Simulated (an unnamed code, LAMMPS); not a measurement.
## Amorphous polythiophene (as short chains C22S5H16) at 500 K (86 atoms): a reference run and its variants

Density of this cell: 1.15 g/cm³. The cell holds 86 atoms: 44 C, 10 S and 32 H. Cell: a = 10.824 Å, b = 10.824 Å, c = 10.824 Å, α = 90.0°, β = 90.0°, γ = 90.0°. 2 polythiophene chains of 5 units with methyl end groups placed at random, at 1.15 g/cm³; overlaps pushed apart, then 20 ps at 800 K with MMFF94 bonds, angles, torsions, charges and radii (Halgren, J. Comput. Chem. 17, 490 (1996)) in harmonic and 12-6 forms. Snapshot after 30 ps at 500 K and fixed volume.

Geometry: as in the input.

Reference run: Kohn-Sham DFT, PBE+D3(BJ), PAW (set soft_2), plane waves (unnamed code), cutoff 420 eV, Γ point, fixed occupations.

| Item | Value |
| --- | --- |
| r.m.s. force component | 1.218 eV/Å |
| pressure | 3.398 GPa |
| gap (highest filled to lowest empty level) | 1.807 eV |
| SCF cycles | 10 |
| time | 11 s on 4 threads of Arm Neoverse V2, shared host |

Q: Estimate how much each variant changes the results, and its time and memory.
- support functions low
- k-mesh 2×2×2
- own harder PAW set (820 eV)

Each row is set against the plane-wave reference (Kohn-Sham DFT, PBE+D3(BJ), PAW (set soft_2), plane waves; r.m.s. force component 1.22 eV/Å). Energies are set beside the reference only for runs with its functional, potentials and electron count. Times are for 4 threads of Arm Neoverse V2, shared host. The reference's time includes grids, which some other runs skip.

| run | Δ force, r.m.s. (meV/Å) | share of r.m.s. force (%) | Δ energy (meV/atom) | Δ pressure (GPa) | Δ gap (eV) | cycles | time | host memory (GiB) |
| --- | --- | --- | --- | --- | --- | --- | --- | --- |
| reference | - | - | - | - | - | 10 | 11 s | 1.2 |
| support functions low | 4.30 | 0.353 | -3.09 | -0.0213 | 4.0e-4 | 12 | 56 s | 1.6 |
| k-mesh 2×2×2 | 13.8 | 1.13 | 0.0995 | -1.0e-4 | -0.129 | 10 | 85 s | 5.8 |
| own harder PAW set (820 eV) | 5.62 | 0.461 | - | -0.0206 | -8.0e-4 | 12 | 32 s | 3.1 |

The change to own harder PAW set (820 eV) moves the forces by 5.6 meV/Å r.m.s. (0.46 %). Among numerical settings the force difference runs from 4.3 meV/Å (support functions low) to 14 meV/Å (k-mesh 2×2×2). The tighter setting k-mesh 2×2×2 moves forces by 1.1 %, so the reference isn't converged in that respect. At 86 atoms the run with support functions low takes roughly 4.9 times the time of plane waves (whose run also made extra analyses, so the like-for-like ratio is larger), in 12 SCF cycles against 10. Differences between support functions and plane waves include what basis error the plane-wave run still has. 

[Hosts, paths, dates, database ids (printed as entryN), source tags and the programs' standing remarks are cut or masked in the printed files.]

[The MMFF94 radii named for the starting cell were scaled by 0.96; in molecules described by MMFF94, hydrogen bound to N, O or S took a small fixed 12-6 site in their place.]
